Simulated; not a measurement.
# The substitutional impurity Sn_Mg in MgO (Fm-3m) at charge 0

How does the lattice of MgO (Fm-3m) respond to Sn_Mg at charge 0, and which states lie at the filling edge? The model is a cell of 64 host atoms with 1 Mg taken out and 1 Sn put in.

Program: an electronic-structure code. Level of theory: plane-wave PAW DFT, PBEsol; relaxation and single points of a defect supercell. Results are calculated unless marked as measured.

### Step 1. Starting point

The cell holds 64 atoms: 31 Mg, 32 O and 1 Sn. Its edges and angles: a = 8.428 Å, b = 8.428 Å, c = 8.428 Å, α = 90.0°, β = 90.0°, γ = 90.0°. It derives from MgO (space group Fm-3m). Nearest the centre at fractional (0.500, 0.500, 0.500): Sn57 at 0.00 Å, O31 at 2.11 Å, O61 at 2.11 Å, O53 at 2.11 Å, O63 at 2.11 Å, O62 at 2.11 Å, O46 at 2.11 Å, Mg12 at 2.98 Å.

Structure file:

```xyz
64
Lattice="8.4280 0.0000 0.0000 0.0000 8.4280 0.0000 0.0000 0.0000 8.4280" Properties=species:S:1:pos:R:3 pbc="T T T"
Mg    0.0000    0.0000    0.0000
Mg    0.0000    2.1070    2.1070
Mg    2.1070    0.0000    2.1070
Mg    2.1070    2.1070    0.0000
O     0.0000    0.0000    2.1070
O     0.0000    2.1070    0.0000
O     2.1070    0.0000    0.0000
O     2.1070    2.1070    2.1070
Mg    0.0000    0.0000    4.2140
Mg    0.0000    2.1070    6.3210
Mg    2.1070    0.0000    6.3210
Mg    2.1070    2.1070    4.2140
O     0.0000    0.0000    6.3210
O     0.0000    2.1070    4.2140
O     2.1070    0.0000    4.2140
O     2.1070    2.1070    6.3210
Mg    0.0000    4.2140    0.0000
Mg    0.0000    6.3210    2.1070
Mg    2.1070    4.2140    2.1070
Mg    2.1070    6.3210    0.0000
O     0.0000    4.2140    2.1070
O     0.0000    6.3210    0.0000
O     2.1070    4.2140    0.0000
O     2.1070    6.3210    2.1070
Mg    0.0000    4.2140    4.2140
Mg    0.0000    6.3210    6.3210
Mg    2.1070    4.2140    6.3210
Mg    2.1070    6.3210    4.2140
O     0.0000    4.2140    6.3210
O     0.0000    6.3210    4.2140
O     2.1070    4.2140    4.2140
O     2.1070    6.3210    6.3210
Mg    4.2140    0.0000    0.0000
Mg    4.2140    2.1070    2.1070
Mg    6.3210    0.0000    2.1070
Mg    6.3210    2.1070    0.0000
O     4.2140    0.0000    2.1070
O     4.2140    2.1070    0.0000
O     6.3210    0.0000    0.0000
O     6.3210    2.1070    2.1070
Mg    4.2140    0.0000    4.2140
Mg    4.2140    2.1070    6.3210
Mg    6.3210    0.0000    6.3210
Mg    6.3210    2.1070    4.2140
O     4.2140    0.0000    6.3210
O     4.2140    2.1070    4.2140
O     6.3210    0.0000    4.2140
O     6.3210    2.1070    6.3210
Mg    4.2140    4.2140    0.0000
Mg    4.2140    6.3210    2.1070
Mg    6.3210    4.2140    2.1070
Mg    6.3210    6.3210    0.0000
O     4.2140    4.2140    2.1070
O     4.2140    6.3210    0.0000
O     6.3210    4.2140    0.0000
O     6.3210    6.3210    2.1070
Sn    4.2140    4.2140    4.2140
Mg    4.2140    6.3210    6.3210
Mg    6.3210    4.2140    6.3210
Mg    6.3210    6.3210    4.2140
O     4.2140    4.2140    6.3210
O     4.2140    6.3210    4.2140
O     6.3210    4.2140    4.2140
O     6.3210    6.3210    6.3210
```

The host's dielectric constants go in as inputs: 3.25 for the electrons alone, 10.36 with the ions, from a response run on this crystal (DFPT, PBEsol) at that run's own cell.

The cell's shortest repeat is 8.4 Å.

### Step 2. Relaxing the atoms, PBEsol

Each atom starts 0.05 Å or so off its site in a random direction: a symmetric start keeps its symmetry, and would miss off-centre moves and Jahn–Teller distortions. Forces are taken at the zone centre alone.

q0.relax_smeared/input.yaml reads:

```yaml
crystal:
  lattice:
    - [4.21398647, 0.0, 0.0]
    - [0.0, 4.21398647, 0.0]
    - [0.0, 0.0, 4.21398647]
  atoms:
    - { symbol: Mg, position: [0.0, 0.0, 0.0] }
    - { symbol: Mg, position: [0.0, 0.5, 0.5] }
    - { symbol: Mg, position: [0.5, 0.0, 0.5] }
    - { symbol: Mg, position: [0.5, 0.5, 0.0] }
    - { symbol: O, position: [0.0, 0.0, 0.5] }
    - { symbol: O, position: [0.0, 0.5, 0.0] }
    - { symbol: O, position: [0.5, 0.0, 0.0] }
    - { symbol: O, position: [0.5, 0.5, 0.5] }
  supercell: [2, 2, 2]
  defects: [{ substitution: { at: 56, symbol: Sn } }]
basis:
  ecutwfc: 420
  xc_grid: 2
hamiltonian:
  xc: pbesol
kpoints:
  mp_grid: { grid: [1, 1, 1] }
scf:
  occupations: { method: fermi_dirac, width: 0.01 }
  max_iter: 80
output:
  forces: true
  charged_corrections: { epsilon: 3.25, static_epsilon: 10.36 }
relax:
  f_tol: 0.01
  max_steps: 80
  random_displacement: { amplitude: 0.05, seed: 6183 }
checkpoint:
  write: "../q0.relax_smeared.run"
  compress: false
  write_wavefunctions: true
  write_every: 100000
```

The run is started by

```
dft run input.yaml --threads 4 --pin off --max-ram 9420MiB --backend cpu --events-out ev --progress --plain --runs-dir out
```

Numbers of over 12 decimals in the logs are rounded to 6 here.

The program printed:

```text
[... repeated set-up lines and file paths are left out, and long positions are rounded to six places ...]
Engine: dft, aarch64-unknown-linux-gnu
Pseudopotentials: kind: paw
Pseudopotential: Mg, paw, valence charge 10, recommended cutoff 420 eV (normal), Mg.paw
Pseudopotential: O, paw, valence charge 6, recommended cutoff 420 eV (normal), O.paw
Pseudopotential: Sn, paw, valence charge 14, recommended cutoff 420 eV (normal), Sn.paw
Functional definition: PBEsol
  exchange = pbesol_x
  correlation = pbesol_c
Crystal: 64 atoms, lattice volume = 598.645 Å³
Basis set: ecut = 420 eV, 11753 PW (Γ), exchange–correlation on 120×120×120 points (8 copies of the dense FFT grid, shifted against one another)
Bands: 322, of which v1, the nominal top of the filled ones, is band 258 counted from 1 (257 counted from 0)
Symmetry: 1 space group operations
k-points: 1
Non-local potential: Mg, projectors of the file, l = 0: 3, l = 1: 2, l = 2: 1
Non-local potential: O, projectors of the file, l = 0: 2, l = 1: 2, l = 2: 1
Non-local potential: Sn, projectors of the file, l = 0: 2, l = 1: 2, l = 2: 2, l = 3: 2
PAW form: soft (Blöchl's): semilocal exchange-correlation on the pseudo side does not see the compensation charge
PAW frozen core: Mg, regenerated for the run's functional, and the local potential with it (the file was generated under x = pbe(κ = 0.804, μ = 0.219515), c = pbe(β = 0.066725))
PAW frozen core: O, regenerated for the run's functional, and the local potential with it (the file was generated under x = pbe(κ = 0.804, μ = 0.219515), c = pbe(β = 0.066725))
PAW frozen core: Sn, regenerated for the run's functional, and the local potential with it (the file was generated under x = pbe(κ = 0.804, μ = 0.219515), c = pbe(β = 0.066725))
PAW one-centre angular grid: Mg, 110 points (default); XC on 64 Gauss nodes
PAW one-centre angular grid: O, 110 points (default); XC on 64 Gauss nodes
PAW one-centre angular grid: Sn, 590 points (default); XC on 64 Gauss nodes
Initial density: superposition of atomic densities (neutral atoms: chi_scale 0, normalization atom), corrected by the library's trained network
Initial wavefunctions: pseudopotential atomic-orbital guess
Functional: x = pbesol(κ = 0.804, μ = 0.123457), c = pbesol(β = 0.046)
SCF iter   1: F=—  HF=-83257.399012 eV  |F-HF|=—  |Δ(HF+E_count)|=         —  Δρ=1.44e-2  dr2=9.91e-1  ethr=1.77e-3  ⟨swp⟩=6.0  Hψ=1381  notcnv=0  defer=4
preconditioner: auto → Resta (q_TF=auto, 2.662 Å⁻¹)  ε∞=3.4  [insulator: Δε(μ)=1.941 eV  Ē_g=16.069 eV  σ=0.010 eV  W_gap=1.00  n_scr=178 (ndim 8)  ℏωp=24.8 eV  f_vac=0.000  D(μ)=0.00/eV (n_scr^D=0)  ε∞_Penn≈3.4]
SCF iter   2: F=—  HF=-83257.131582 eV  |F-HF|=—  |Δ(HF+E_count)|=   2.67e-1  Δρ=4.84e-3  dr2=1.34e-1  ethr=1.92e-4  ⟨swp⟩=2.0  Hψ=411  notcnv=0  defer=60
SCF iter   3: F=—  HF=-83257.097256 eV  |F-HF|=—  |Δ(HF+E_count)|=   3.43e-2  Δρ=1.14e-3  dr2=5.31e-3  ethr=2.59e-5  ⟨swp⟩=2.0  Hψ=394  notcnv=0  defer=60
SCF iter   4: F=—  HF=-83257.096546 eV  |F-HF|=—  |Δ(HF+E_count)|=   7.10e-4  Δρ=2.10e-4  dr2=2.50e-4  ethr=1.03e-6  ⟨swp⟩=2.0  Hψ=363  notcnv=0  defer=60
SCF iter   5: F=—  HF=-83257.091468 eV  |F-HF|=—  |Δ(HF+E_count)|=   5.08e-3  Δρ=5.20e-5  dr2=1.49e-5  ethr=4.85e-8  ⟨swp⟩=2.0  Hψ=520  notcnv=0  defer=60
SCF iter   6: F=-83257.091466 eV  HF=-83257.091467 eV  |F-HF|=1.04e-6  |Δ(HF+E_count)|=   7.38e-7  Δρ=1.57e-5  dr2=1.58e-6  ethr=4.84e-10  ⟨swp⟩=4.0  Hψ=976  notcnv=0
SCF 1 converged in 6 iterations: F = -83257.091466 eV  dr2 = 1.58e-6
  greatest PAW one-centre occupation: 1.000 electrons in one spin orbital (limit 2), on the Mg atom at site 8 (counted from 0), in its partial waves of l = 0
relax step   1: F+E_penalty+E_count = -83257.09146642 eV  Δ(F+E_penalty+E_count) = +0.000e0 eV  max|allowed force component| = 2.065e0 eV/Å  Δτ_max = 0.0000 Å  (6 SCF iters, dr2 threshold 2.50e-6 eV, accepted)
[... the SCF cycles and remarks between the steps are left out from here to the last step ...]
relax step   2: F+E_penalty+E_count = -83258.27175760 eV  Δ(F+E_penalty+E_count) = -1.180e0 eV  max|allowed force component| = 1.338e0 eV/Å  Δτ_max = 0.0703 Å  (6 SCF iters, dr2 threshold 1.00e-4 eV, accepted)
relax step   3: F+E_penalty+E_count = -83258.67120459 eV  Δ(F+E_penalty+E_count) = -3.994e-1 eV  max|allowed force component| = 1.565e0 eV/Å  Δτ_max = 0.2000 Å  (6 SCF iters, dr2 threshold 1.00e-4 eV, accepted)
relax step   4: F+E_penalty+E_count = -83259.01515582 eV  Δ(F+E_penalty+E_count) = -3.440e-1 eV  max|allowed force component| = 9.978e-2 eV/Å  Δτ_max = 0.0858 Å  (6 SCF iters, dr2 threshold 1.00e-4 eV, accepted)
relax step   5: F+E_penalty+E_count = -83259.01713300 eV  Δ(F+E_penalty+E_count) = -1.977e-3 eV  max|allowed force component| = 5.414e-3 eV/Å  Δτ_max = 0.0064 Å  (6 SCF iters, dr2 threshold 6.22e-7 eV, accepted)
iter 1 solved again at ethr=8.58e-11 eV; its pass at ethr=3.10e-3 eV (dr2=4.43e-7 eV) is discarded
SCF iter   1: F=—  HF=-83259.024871 eV  |F-HF|=—  |Δ(HF+E_count)|=         —  Δρ=1.43e-5  dr2=4.43e-7  ethr=8.58e-11  ⟨swp⟩=2.0  Hψ=1154  notcnv=0  defer=45
SCF iter   2: F=—  HF=-83259.017133 eV  |F-HF|=—  |Δ(HF+E_count)|=   7.74e-3  Δρ=7.73e-6  dr2=1.22e-7  ethr=8.58e-11  ⟨swp⟩=3.0  Hψ=770  notcnv=0  defer=45
iter 3 did not close the SCF: its close was put off for the readings that it lacked (scf_convergence_deferred on its scf_iter line)
SCF iter   3: F=-83259.017133 eV  HF=-83259.017133 eV  |F-HF|=1.52e-8  |Δ(HF+E_count)|=   2.10e-8  Δρ=5.02e-6  dr2=4.93e-8  ethr=2.36e-11  ⟨swp⟩=2.0  Hψ=520  notcnv=0  defer=45
iter 4 did not close the SCF: its close was put off for the readings that it lacked (scf_convergence_deferred on its scf_iter line)
SCF iter   4: F=-83259.017133 eV  HF=-83259.017133 eV  |F-HF|=7.54e-9  |Δ(HF+E_count)|=   2.44e-8  Δρ=2.60e-6  dr2=1.34e-8  ethr=9.56e-12  ⟨swp⟩=3.0  Hψ=520  notcnv=0  defer=45
iter 5 did not close the SCF: its close was put off for the readings that it lacked (scf_convergence_deferred on its scf_iter line)
SCF iter   5: F=-83259.017133 eV  HF=-83259.017133 eV  |F-HF|=1.28e-9  |Δ(HF+E_count)|=   9.76e-9  Δρ=1.32e-6  dr2=3.96e-9  ethr=2.60e-12  ⟨swp⟩=2.0  Hψ=289  notcnv=0  defer=45
SCF iter   6: F=-83259.017133 eV  HF=-83259.017133 eV  |F-HF|=1.15e-9  |Δ(HF+E_count)|=  7.42e-10  Δρ=1.14e-6  dr2=2.73e-9  ethr=1.00e-12  ⟨swp⟩=1.0  Hψ=588  notcnv=0
SCF 6 converged in 6 iterations: F = -83259.017133 eV  dr2 = 2.73e-9
relax step   6: F+E_penalty+E_count = -83259.01713300 eV  Δ(F+E_penalty+E_count) = +8.295e-10 eV  max|allowed force component| = 5.409e-3 eV/Å  Δτ_max = 0.0000 Å  (6 SCF iters, accepted)
NSCF: frozen V_eff on 1 k-points
the band table was solved once a step of the walk had ended and its energy, with any forces and stress, was formed, with the checks that follow a solve (1075 applications of the Hamiltonian). They found nothing against the state; [...]
SCF converged after 6 iterations
Free energy (F): -83259.017133 eV
Harris-Foulkes:  -83259.017133 eV  (|F-HF|=1.15e-9)
Internal energy: -83259.017133 eV  (E = F + TS)
E sigma→0 (E₀):  -83259.017133 eV
Fermi energy:    12.377909 eV
--- Per-component energies (eV) ---
  E_band       = -8968.216648
  E_kinetic    = 8287.658026
  E_local      = -50263.218755  (includes V_loc(G=0)·N_el)
  E_nonlocal   = 4476.406207
  E_hartree    = 17583.570395
  E_xc         = -3682.501784
  E_vxc        = -4352.752889  (∫ρ·V_xc dr)
  E_paw        = -17640.285589  (= ΣΔE_a)
  E_vpaw       = -2283.534810  (= ΣTr[D̂ρ^β])
  E_aug_tail   = 0.080431  (compensation charges beyond the density's cutoff)
  E_ewald      = -42023.964847
  E_core_change = 3.238783  (= ΣΔE_core)
  E_smearing   = -0.000000  (= −TS)
  E_closure    = 0.000000  (closes the sum)
  Σ components = -83259.017133   (vs F -83259.017133, Δ=0.00e0)
--- Forces (eV/Å), atoms counted from 1 ---
  atom   1  Mg     0.00003711    -0.00011751    -0.00015006
  atom   2  Mg    -0.00003376     0.00017672     0.00021113
  [... 9 atoms left out ...]
  atom  12  Mg     0.00472296     0.00457731    -0.00004666
  [... 18 atoms left out ...]
  atom  31  O     -0.00237002     0.00023108    -0.00088712
  [... 2 atoms left out ...]
  atom  34  Mg     0.00007789     0.00427941     0.00486694
  [... 7 atoms left out ...]
  atom  42  Mg     0.00002290     0.00492947    -0.00452125
  [... 3 atoms left out ...]
  atom  46  O     -0.00020978    -0.00250230    -0.00081620
  [... 6 atoms left out ...]
  atom  53  O      0.00031870     0.00033143    -0.00115799
  [... 3 atoms left out ...]
  atom  57  Sn     0.00077684     0.00072836    -0.00059931
  [... 3 atoms left out ...]
  atom  61  O      0.00030820     0.00057633     0.00309502
  atom  62  O     -0.00079001     0.00155265    -0.00049025
  atom  63  O      0.00159243     0.00030369    -0.00062664
  [... 1 atom left out ...]
  max |Σ_I F_I| component: 5.49e-6 eV/Å
--- Band table (eV) ---
  k-point 0: bands = ["-63.5972", "-63.5959", "-63.5958", "-63.5958", [... 314 left out ...] "20.3227", "20.3227", "20.5963", "20.5964"]
--- Relaxed structure (6 steps of the walk, 6 accepted, 0 SCFs on fresh bases) ---
  F+E_penalty+E_count = -83259.01713300 eV   max|allowed force component| = 5.409e-3 eV/Å
  atoms:
    - { symbol: Mg, position: [-6.265924237800387e-5, 0.000435, 0.000159] }
    - { symbol: Mg, position: [-6.023741046357247e-5, 0.249974, 0.249695] }
    [... 9 atoms left out ...]
    - { symbol: Mg, position: [0.245550, 0.246052, 0.500159] }
    [... 18 atoms left out ...]
    - { symbol: O, position: [0.231868, 0.500426, 0.500177] }
    [... 2 atoms left out ...]
    - { symbol: Mg, position: [0.499938, 0.246064, 0.245761] }
    [... 7 atoms left out ...]
    - { symbol: Mg, position: [0.499939, 0.246041, 0.754539] }
    [... 3 atoms left out ...]
    - { symbol: O, position: [0.499940, 0.232374, 0.500177] }
    [... 6 atoms left out ...]
    - { symbol: O, position: [0.499933, 0.500426, 0.232044] }
    [... 3 atoms left out ...]
    - { symbol: Sn, position: [0.499932, 0.500433, 0.500156] }
    [... 3 atoms left out ...]
    - { symbol: O, position: [0.499934, 0.500420, 0.768194] }
    - { symbol: O, position: [0.499952, 0.768526, 0.500169] }
    - { symbol: O, position: [0.768019, 0.500426, 0.500172] }
    [... 1 atom left out ...]
```

It took 24 s on 4 threads of Arm Neoverse V1, shared host; peak memory 0.94 GiB.

The steps of the relaxation:

| step | energy less that of the first step (eV) | largest force component (eV/Å) |
| --- | --- | --- |
| 1 | 0.0000 | 2.0647 |
| 2 | -1.1803 | 1.3381 |
| 3 | -1.5797 | 1.5655 |
| 4 | -1.9237 | 0.0998 |
| 5 | -1.9257 | 0.0054 |
| 6 | -1.9257 | 0.0054 |

The atoms that moved most (Å, from the sites as typed, ahead of the random displacement, the mean shift of all atoms taken out):

| atom | dx | dy | dz | length |
| --- | --- | --- | --- | --- |
| O53 | 0.000 | 0.000 | -0.153 | 0.153 |
| O62 | 0.000 | 0.152 | 0.000 | 0.152 |
| O63 | 0.152 | 0.000 | 0.000 | 0.152 |
| O31 | -0.152 | 0.000 | 0.000 | 0.152 |
| O46 | 0.000 | -0.152 | 0.000 | 0.152 |
| O61 | 0.000 | 0.000 | 0.152 | 0.152 |
| Mg42 | 0.000 | -0.037 | 0.037 | 0.052 |
| Mg27 | -0.037 | 0.000 | 0.037 | 0.052 |

The largest force component ends at 0.0054 eV/Å, within the tolerance of 0.01 eV/Å. The energy fell by 1.93 eV, counted from the randomly displaced start.

Neighbours of Sn57 at the end:

```
atom  distance (Å)
 O61         2.259
 O46         2.259
 O31         2.259
 O63         2.259
 O62         2.259
 O53         2.260
Mg19         3.032
Mg50         3.032
Mg51         3.032
Mg34         3.032
Mg28         3.032
Mg12         3.032
Mg27         3.032
Mg60         3.032
Mg44         3.032
Mg42         3.032
```

(Continued in part 2 of 2.)

[Logs are printed without paths, hosts, clocks, repeated set-up lines and the standing remarks that a program may print on its own settings, such as how far it seeks lower states.]

[Hosts, paths, dates, database ids (printed as entryN), source tags and the programs' standing remarks are cut or masked in the printed files.]

[A defect's name tells the site on which it was built; relaxed atoms can leave that site.]

[For some hosts the program warned that the k-mesh of the response run may be too coarse for force constants and the static dielectric constant; such warnings are not shown here.]
